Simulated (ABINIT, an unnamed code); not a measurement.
**BaZnBO3F (P-6): changed settings of a GW run in ABINIT**

A base run on BaZnBO3F (P-6), then changed inputs.

Main program and level: ABINIT 10.8.3; LDA and many-body steps on it, plane waves.

### Step 1. The starting structure

Symmetry: P-6, No. 174, hexagonal system. The conventional cell has a = 5.066 Å, b = 5.066 Å, c = 4.280 Å, α = 90.00°, β = 90.00°, γ = 120.00°. Nearest to Ba lie 6 O at 2.80 Å and 3 F at 2.92 Å. Zn has 3 O at 1.94 Å and 2 F at 2.14 Å nearest. Nearest to B lie 3 O at 1.37 Å. Nearest to O lie 1 B at 1.37 Å and 1 Zn at 1.94 Å and 2 Ba at 2.80 Å. Nearest to F lie 2 Zn at 2.14 Å and 3 Ba at 2.92 Å. Farther neighbours and most contacts between anions are not listed.

Coordinates:

```cif
data_structure
_symmetry_space_group_name_H-M 'P-6'
_symmetry_Int_Tables_number 174
_cell_length_a 5.0658
_cell_length_b 5.0658
_cell_length_c 4.2800
_cell_angle_alpha 90.000
_cell_angle_beta 90.000
_cell_angle_gamma 120.000
_cell_volume 95.12
loop_
_atom_site_label
_atom_site_type_symbol
_atom_site_symmetry_multiplicity
_atom_site_Wyckoff_symbol
_atom_site_fract_x
_atom_site_fract_y
_atom_site_fract_z
_atom_site_occupancy
Ba1 Ba 1 a 0.00000 0.00000 0.00000 1
Zn1 Zn 1 d 0.33333 0.66667 0.50000 1
B1 B 1 f 0.66667 0.33333 0.50000 1
O1 O 3 k 0.38620 0.31300 0.50000 1
F1 F 1 c 0.33333 0.66667 0.00000 1
```

The cell and positions come from the Crystallography Open Database and are kept as given unless a step says otherwise. Spin-orbit coupling is left out unless a step names it.

### Step 2. Screening, 3×3×2 mesh, 92 bands, screening to 114.3 eV

This step: ABINIT 10.8.3; RPA screening on LDA, plane waves, norm-conserving pseudopotentials.

The RPA dielectric matrix is built and inverted for each q.

run.abi

```
acell 3*1.0 Angstrom
rprim 
  5.065789999979 0.000000000005 0.000000000000
  -2.532894999994 4.387102830216 0.000000000000
  0.000000000000 0.000000000000 4.279990000000
ntypat 5
znucl 56 30 5 8 9
natom 7
typat 1 2 3 4 4 4 5
xred 
  0.000000000000 0.000000000000 0.000000000000
  0.333333333333 0.666666666667 0.500000000000
  0.666666666667 0.333333333333 0.500000000000
  0.386200000000 0.313000000000 0.500000000000
  0.926800000000 0.613800000000 0.500000000000
  0.687000000000 0.073200000000 0.500000000000
  0.333333333333 0.666666666667 0.000000000000
pp_dirpath "pseudos"
pseudos "Ba.upf, Zn.upf, B.upf, O.upf, F.upf"
ecut 36
ngkpt 3 3 2
nshiftk 1
shiftk 0 0 0
kptopt 1
chksymbreak 0
istwfk *1
occopt 1
irdwfk 1
optdriver 3
nband 92
ecuteps 4.2
inclvkb 2
awtr 1
symchi 1
indata_prefix "in"
outdata_prefix "out"
tmpdata_prefix "tmp"
```

Started as:

```bash
> OMP_NUM_THREADS=1 mpirun -n 4 abinit run.abi > log
```

Output:

```text
.Version 10.8.3 of ABINIT. v10.8.2 released Aug 2026.

 Symmetries : space group P-6 (#174); Bravais hP (primitive hexag.)
[... echo of the input left out ...]
== DATASET  1 ==================================================================
-   mpi_nproc: 4, omp_nthreads: 1 (-1 if OMP is not activated)

--- !DatasetInfo
iteration_state: {dtset: 1, }
dimensions: {natom: 7, nkpt: 6, mband: 92, nsppol: 1, nspinor: 1, nspden: 1, mpw: 6682, }
cutoff_energies: {ecut:  36.0, pawecutdg:  -1.0, }
electrons: {nelect:   5.80000000E+01, charge:   0.00000000E+00, occopt:   1.00000000E+00, tsmear:   1.00000000E-02, }

 SCREENING: Calculation of the susceptibility and dielectric matrices

 Based on a program developped by R.W. Godby, V. Olevano, G. Onida, and L. Reining.
 Incorporated in ABINIT by V. Olevano, G.-M. Rignanese, and M. Torrent.
.Using double precision arithmetic ; gwpc =  8

[... cell and pseudopotentials left out ...]
--------------------------------------------------------------------------------

 ==== K-mesh for the wavefunctions ====
 Number of points in the irreducible wedge :     6
[... list of points left out ...]
 Together with  6 symmetry operations and time-reversal symmetry
 yields    18 points in the full Brillouin Zone.

 ==== Q-mesh for the screening function ====
 Number of points in the irreducible wedge :     6
[... list of points left out ...]
 Together with  6 symmetry operations and time-reversal symmetry
 yields    18 points in the full Brillouin Zone.

 setmesh: FFT mesh size selected  =    30x   30x   30
          total number of points  =        27000

 vcoul_init : cutoff-mode = AUXILIARY_FUNCTION
 q-points for optical limit:   1
     1)      0.000010    0.000020    0.000030

- screening: taking advantage of time-reversal symmetry
- Maximum band index for partially occupied states nbvw = 29
- Remaining bands to be divided among processors   nbcw = 63
- Number of bands treated by each node ~15

 Number of electrons calculated from density =   58.0000; Expected =   58.0000
 average of density, n =  0.090357
 r_s =    1.3824
 omega_plasma =   28.9960 [eV]

 calculating chi0 at frequencies [eV] :
  1    0.000000E+00    0.000000E+00
  2    0.000000E+00    2.899596E+01

--------------------------------------------------------------------------------
  q-point number  1        q = ( 0.000000, 0.000000, 0.000000) [r.l.u.]
--------------------------------------------------------------------------------
[... chi0 elements left out ...]
 For q-point:  0.000010 0.000020 0.000030
  dielectric constant =   2.9049
  dielectric constant without local fields =   3.1869

  Average fulfillment of the sum rule on Im[epsilon] for q-point    1 :     35.57  [%]
[... wings left out ...]
  q-point number  2        q = ( 0.333333, 0.000000, 0.000000) [r.l.u.]
--------------------------------------------------------------------------------
[... chi0 elements left out ...]
  Average fulfillment of the sum rule on Im[epsilon] for q-point    2 :     44.36  [%]

 [... 4 further q-points ...]
```

The job ended after 37 s (4 MPI ranks of Arm Neoverse V1, shared host; peak memory 1 GiB; 2.4 min of CPU time).

Numbers from this step:

```yaml
eps_infinity_with_local_fields_on_this_mesh_along_the_program_s_q_direction: 2.905
the_same_without_local_fields: 3.187
plasma_frequency: 29.00 eV
plane_waves_in_the_screening_matrix: 277
```

Local fields lower ε∞ by 9 %. On a Γ-centred mesh this coarse the value itself is usually too large, while a short band sum pulls it down.

### Step 3. Base

The self-energy is evaluated for the states that the input lists, and the levels follow from it, in one-shot runs by the linearised quasiparticle equation.

This step: G0W0 on LDA, plane waves, norm-conserving pseudopotentials.

Changes to run.abi since step 2:

```diff
@@ -28,8 +28,17 @@
 irdwfk 1
-optdriver 3
+optdriver 4
 nband 92
+gwcalctyp 0
+ecutsigx 36
+symsigma 1
+nkptgw 2
+kptgw 
+  0.3333333333 0.3333333333 0.0000000000
+  0.0000000000 0.0000000000 0.0000000000
+bdgw 
+  28 31
+  28 31
 ecuteps 4.2
-inclvkb 2
-awtr 1
-symchi 1
+irdscr 1
+ppmodel 1
 indata_prefix "in"
```

Output:

```text
.Version 10.8.3 of ABINIT. v10.8.2 released Aug 2026.

 Symmetries : space group P-6 (#174); Bravais hP (primitive hexag.)
[... echo of the input left out ...]
== DATASET  1 ==================================================================
-   mpi_nproc: 4, omp_nthreads: 1 (-1 if OMP is not activated)

--- !DatasetInfo
iteration_state: {dtset: 1, }
dimensions: {natom: 7, nkpt: 6, mband: 92, nsppol: 1, nspinor: 1, nspden: 1, mpw: 6682, }
cutoff_energies: {ecut:  36.0, pawecutdg:  -1.0, }
electrons: {nelect:   5.80000000E+01, charge:   0.00000000E+00, occopt:   1.00000000E+00, tsmear:   1.00000000E-02, }

 SIGMA: Calculation of the GW corrections

 Based on a program developped by R.W. Godby, V. Olevano, G. Onida, and L. Reining.
 Incorporated in ABINIT by V. Olevano, G.-M. Rignanese, and M. Torrent.
.Using double precision arithmetic ; gwpc =  8

[... cell and pseudopotentials left out ...]
--------------------------------------------------------------------------------

 ==== K-mesh for the wavefunctions ====
 Number of points in the irreducible wedge :     6
[... list of points left out ...]
 Together with  6 symmetry operations and time-reversal symmetry
 yields    18 points in the full Brillouin Zone.

 ==== Q-mesh for screening function ====
 Number of points in the irreducible wedge :     6
[... list of points left out ...]
 Together with  6 symmetry operations and time-reversal symmetry
 yields    18 points in the full Brillouin Zone.

 vcoul_init : cutoff-mode = AUXILIARY_FUNCTION
 q-points for optical limit:   1
     1)      0.000010    0.000020    0.000030
 setmesh: FFT mesh size selected  =    45x   45x   45
          total number of points  =        91125

 Number of electrons calculated from density =   58.0000; Expected =   58.0000
 average of density, n =  0.090357
 r_s =    1.3824
 omega_plasma =   28.9960 [eV]

 === KS Band Gaps ===
  >>>> For spin  1
   Minimum direct gap =   4.1880 [eV], located at k-point      :   0.0000  0.0000  0.0000
   Fundamental gap    =   3.5898 [eV], Top of valence bands at :   0.3333  0.3333  0.0000
                                       Bottom of conduction at :   0.0000  0.0000  0.0000
 SIGMA fundamental parameters:
 PLASMON POLE MODEL  1
 number of plane-waves for SigmaX                 6591
 number of plane-waves for SigmaC and W            277
 number of plane-waves for wavefunctions          6591
 number of bands                                    92
 number of independent spin polarizations            1
 number of spinorial components                      1
 number of k-points in IBZ                           6
 number of q-points in IBZ                           6
 number of symmetry operations                       6
 number of k-points in BZ                           18
 number of q-points in BZ                           18
 number of frequencies for dSigma/dE                 9
 frequency step for dSigma/dE [eV]                0.25
 number of omega for Sigma on real axis              0
 max omega for Sigma on real axis  [eV]           0.00
 zcut for avoiding poles [eV]                     0.10

 EPSILON^-1 parameters (SCR file):
 dimension of the eps^-1 matrix on file            277
 dimension of the eps^-1 matrix used               277
 number of plane-waves for wavefunctions          6591
 number of bands                                    92
 number of q-points in IBZ                           6
 number of frequencies                               2
 number of real frequencies                          1
 number of imag frequencies                          1

 matrix elements of self-energy operator (all in [eV])

 Perturbative Calculation

--- !SelfEnergy_ee
iteration_state: {dtset: 1, }
kpoint     : [   0.333,    0.333,    0.000, ]
spin       : 1
KS_gap     :    4.922
QP_gap     :    7.074
Delta_QP_KS:    2.152
data: !SigmaeeData |
     Band     E0 <VxcDFT>   SigX SigC(E0)      Z dSigC/dE  Sig(E)    E-E0       E
       28   2.445 -20.036 -25.537   4.570   0.800  -0.250 -20.781  -0.745   1.700
       29   3.150 -21.208 -26.908   4.813   0.800  -0.250 -21.917  -0.709   2.441
       30   8.072  -9.004  -4.268  -3.083   0.873  -0.146  -7.561   1.443   9.515
       31   9.334 -15.305  -9.763  -2.892   0.844  -0.184 -13.067   2.238  11.572

--- !SelfEnergy_ee
iteration_state: {dtset: 1, }
kpoint     : [   0.000,    0.000,    0.000, ]
spin       : 1
KS_gap     :    4.188
QP_gap     :    6.504
Delta_QP_KS:    2.316
data: !SigmaeeData |
     Band     E0 <VxcDFT>   SigX SigC(E0)      Z dSigC/dE  Sig(E)    E-E0       E
       28   2.552 -21.988 -27.907   4.864   0.803  -0.246 -22.835  -0.847   1.705
       29   2.552 -21.988 -27.907   4.864   0.803  -0.246 -22.835  -0.847   1.705
       30   6.740 -10.839  -6.266  -2.874   0.865  -0.156  -9.369   1.470   8.209
       31   9.153 -12.244  -6.864  -3.121   0.859  -0.165 -10.305   1.939  11.092

== END DATASET(S) ==============================================================
================================================================================

 -outvars: echo values of variables after computation  --------
           etotal      0.0000000000E+00
            nband          92
             nkpt           6
          spgroup         174
 [... the other variables as echoed above ...]

 Calculation completed.
```

The job ended after 11 s (4 MPI ranks; peak memory 0.82 GiB; 43 s of CPU time).

This step gave:

```
G0W0 gap on the points computed              : 5.768 eV
starting gap on the mesh                     : 3.590 eV
k of the valence top                         : 0.3333, 0.3333, 0
k of the conduction bottom                   : 0, 0, 0
Z at the valence top                         : 0.8
Z at the conduction bottom                   : 0.865
least direct G0W0 gap on the computed points : 6.504 eV
```

The gap on the mesh goes from 3.59 eV to 5.77 eV, a correction of +2.18 eV.

### Step 4. Another k mesh than the file's

Changes to run.abi since step 3:

```diff
@@ -20,3 +20,3 @@
 ecut 36
-ngkpt 3 3 2
+ngkpt 4 4 3
 nshiftk 1
```

Output:

```text
.Version 10.8.3 of ABINIT. v10.8.2 released Aug 2026.

 Symmetries : space group P-6 (#174); Bravais hP (primitive hexag.)
================================================================================
 Values of the parameters that define the memory need of the present run
     intxc =       0    ionmov =       0      iscf =       7    lmnmax =       6
     lnmax =       6     mgfft =      54  mpssoang =       3    mqgrid =    3001
     natom =       7  nloc_mem =       1    nspden =       1   nspinor =       1
    nsppol =       1      nsym =       6    n1xccc =    2501    ntypat =       5
    occopt =       1   xclevel =       1
-    mband =          92        mffmem =           1         mkmem =           2
       mpw =        6644          nfft =      131220          nkpt =           8
================================================================================
  Rough estimation (10% accuracy) of disk space for files :
================================================================================

--------------------------------------------------------------------------------
------------- Echo of variables that govern the present computation ------------
--------------------------------------------------------------------------------
 -outvars: echo values of preprocessed input variables --------
            acell      1.8897261259E+00  1.8897261259E+00  1.8897261259E+00 Bohr

             bdgw          28      31      28      31
      chksymbreak           0
             ecut      3.60000000E+01 Hartree
          ecuteps      4.20000000E+00 Hartree
         ecutsigx      3.60000000E+01 Hartree
          ecutwfn      3.60000000E+01 Hartree
-          fftalg         312
           irdscr           1
           irdwfk           1

[...]
nproj     2     2     2
  pspatm : epsatm=   26.73031766
         --- l  ekb(1:nproj) -->
[...]
pspatm: atomic psp has been read  and splines computed

- B Generated using ONCVPSP code by D. R. Hamann
-  5.00000   3.00000  180309                  znucl, zion, pspdat
12 -1012 1 -1 1498                            pspcod,pspxc,lmax,lloc,mmax
     nproj     2     2     0
  pspatm : epsatm=    3.19369156
         --- l  ekb(1:nproj) -->
[...]
pspatm: atomic psp has been read  and splines computed

- O Generated using ONCVPSP code by D. R. Hamann
-  8.00000   6.00000  201201                  znucl, zion, pspdat
12 -1012 2 -1 926                             pspcod,pspxc,lmax,lloc,mmax
     nproj     2     2     1
  pspatm : epsatm=    6.27558587
         --- l  ekb(1:nproj) -->
[...]
2   -1.033686
 pspatm: atomic psp has been read  and splines computed

- F Generated using ONCVPSP code by D. R. Hamann
-  9.00000   7.00000  201202                  znucl, zion, pspdat
12 -1012 2 -1 824                             pspcod,pspxc,lmax,lloc,mmax
     nproj     2     2     1
  pspatm : epsatm=    4.94580260
         --- l  ekb(1:nproj) -->
             0    6.487052    1.061847
             1   -4.029087   -1.312559
             2   -2.364936
 pspatm: atomic psp has been read  and splines computed

   4.61960088E+03                                ecore*ucvol(ha*bohr**3)
--------------------------------------------------------------------------------

--- !ERROR
message: |
    Cannot continue, basic dimensions/parameters reported in the header do not agree with input file.
    Check consistency between the content of the WFK external file and the input file.

--- !ERROR
message: |
    Cannot continue, basic dimensions/parameters reported in the header do not agree with input file.
    Check consistency between the content of the WFK external file and the input file.

--- from the log ---
Cannot continue, basic dimensions/parameters reported in the header do not agree with input file.
    Check consistency between the content of the WFK external file and the input file.
```

The job ended after 3.9 s (4 MPI ranks; peak memory 0.2 GiB).

The run stopped with an error after 3.9 s.

The program's words: Cannot continue, basic dimensions/parameters reported in the header do not agree with input file. Check consistency between the content of the WFK external file and the input file.

The fault put into this input: another k mesh than the file's.

### Step 5. The runs together

Times are wall times on 4 MPI ranks of Arm Neoverse V1, shared host, good to a factor of about two. A run's time includes the screening step that it read.

```
 run   mesh  bands  screening cutoff (eV)  DFT gap (eV)  gap on the mesh (eV)  direct (eV)  ε∞ used  time
base  3×3×2     92                  114.3         3.590                 5.768        6.504     2.90  47 s
```

### Step 6. What came out

| Quantity | Value |
| --- | --- |
| base | 5.768 eV |
| known limits | not at the basis limit; d shell near the gap, gap tends to lie low; no spin-orbit coupling; coarse k mesh |

In words: Bands and cutoff are finite, so the gap is not at the basis limit. The miss can reach some tenths of an eV and take either sign; the mesh is an error of its own. In the G0W0 run levels were corrected at 2 k points alone, so a gap called «on the mesh» is the least over those, and an edge elsewhere would be missed. The 3×3×2 mesh is coarse for this cell, which bears on the long-range parts of exchange and screening. A d shell, filled or nearly so, lies near the gap. One-shot GW converges very slowly in bands there, not always from below, and on a semilocal start the gap tends to come out low; starts rich in exact exchange can overshoot instead. The many-body steps are scalar-relativistic: spin-orbit coupling is not in them.

[Paths, hosts, dates, memory and timing lines, banners, echoed tables and standing remarks are left out of the program output.]

[Logs are printed without paths, hosts, clocks, repeated set-up lines and the standing remarks that a program may print on its own settings, such as how far it seeks lower states.]

[Runs of the session that timed out or met a known fault of the program may be left out.]

[Hosts, paths, dates, database ids (printed as entryN), source tags and the programs' standing remarks are cut or masked in the printed files.]

[G0W0 gaps are taken among the corrected bands and points alone; a level outside them can change the order at an edge.]

[Where the unnamed code stands beside ABINIT at settings called matched, ABINIT's density can come from a denser mesh and the files from another edition; pairs whose starting gaps differed by over 0.03 eV were left out, so agreement reads better than it is.]
